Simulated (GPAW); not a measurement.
Consider CdSe (F-43m).

```cif
data_structure
_symmetry_space_group_name_H-M 'P 1'
_symmetry_Int_Tables_number 1
_cell_length_a 4.3420
_cell_length_b 4.3420
_cell_length_c 4.3420
_cell_angle_alpha 60.000
_cell_angle_beta 60.000
_cell_angle_gamma 60.000
_cell_volume 57.88
loop_
_atom_site_label
_atom_site_type_symbol
_atom_site_fract_x
_atom_site_fract_y
_atom_site_fract_z
_atom_site_occupancy
Cd1 Cd 0.00000 0.00000 0.00000 1
Se2 Se 0.25000 0.25000 0.25000 1
```

Absorber: atom 2, with 4 Cd at 2.66 Å (tetrahedral, site symmetry -43m). Method: GPAW, LDA, excited-electron core hole (neutral cell), 12-atom cell with 7.5 Å between holes, 3×3×3 k points, dipole transitions, Gaussian full width 2.33 eV up to 4 eV, rising linearly to 3.5 eV at 25 eV.

Question: What does the Se K edge look like?

Main maxima up to 30 eV above the zero (height): 4.2 eV (1.50), 13.0 eV (1.12), 21.6 eV (1.04) and 28.2 eV (1.14). A K edge sees empty p states on the absorber. 

The Se K spectrum (energy from the lowest empty level; intensity scaled to a mean of 1 over the first 20 eV):

```csv
E (eV),intensity
-2.0,0.02
-1.4,0.08
-0.8,0.23
-0.2,0.52
0.4,0.90
1.0,1.24
1.6,1.42
2.2,1.45
2.8,1.43
3.4,1.45
4.0,1.50
4.6,1.48
5.2,1.38
5.8,1.25
6.4,1.12
7.0,0.97
7.6,0.78
8.2,0.59
8.8,0.48
9.4,0.48
10.0,0.56
10.6,0.70
11.2,0.86
11.8,1.00
12.4,1.10
13.0,1.12
13.6,1.09
14.2,1.01
14.8,0.92
15.4,0.85
16.0,0.80
16.6,0.79
17.2,0.81
17.8,0.83
18.4,0.85
19.0,0.88
19.6,0.92
20.2,0.97
20.8,1.01
21.4,1.04
22.0,1.03
22.6,1.00
23.2,0.95
23.8,0.91
24.4,0.90
25.0,0.90
25.6,0.93
26.2,0.98
26.8,1.05
27.4,1.10
28.0,1.13
28.6,1.13
29.2,1.10
29.8,1.04
30.4,0.99
31.0,0.95
31.6,0.92
```

The script folds with a Gaussian, whereas the core hole's own line is a Lorentzian, so the onset is too steep and the first peak too high. The unit cell's mesh shows no gap over 0.35 eV. That is right for a metallic compound; for a small-gap or correlated insulator it would be the fault of the functional or of the assumed magnetic order, and the hole would be screened too well. The mesh is coarse (0.34 Å⁻¹ between points), so small maxima may be mesh ripples. Lifetime broadening is put in by hand, and intensities beyond about 20 eV depend on it and on the partial waves. The structure is a computed Materials Project entry and may be a hypothetical form.

Run times and hardware (GPAW, LDA, CdSe, cutoff 430 eV), all on 4 MPI ranks of Arm Neoverse V2, shared host:

| run | atoms | k-mesh | spectrum's k-mesh | empty bands | core hole | wall time |
| --- | --- | --- | --- | --- | --- | --- |
| SCF | 2 | 7×7×7 | – | – | – | 4.2 s |
| core-level spectrum | 12 | 3×3×3 | 3×3×3 | 209 | XCH | 3.7 min |

[Banner, clock and machine lines of the logs are left out without a mark of their own.]

[Logs are printed without paths, hosts, clocks, repeated set-up lines and the standing remarks that a program may print on its own settings, such as how far it seeks lower states.]

[Hosts, paths, dates, database ids (printed as entryN), source tags and the programs' standing remarks are cut or masked in the printed files.]

[Lists of maxima count a maximum above −3 eV only where it reaches 4 % of the highest in the window and stands out from its surroundings by 2 % of it (1.5 % where it reaches 55 %); shoulders and weaker maxima are passed over, and of the rest the first, up to two pre-edge ones and the few strongest are named.]
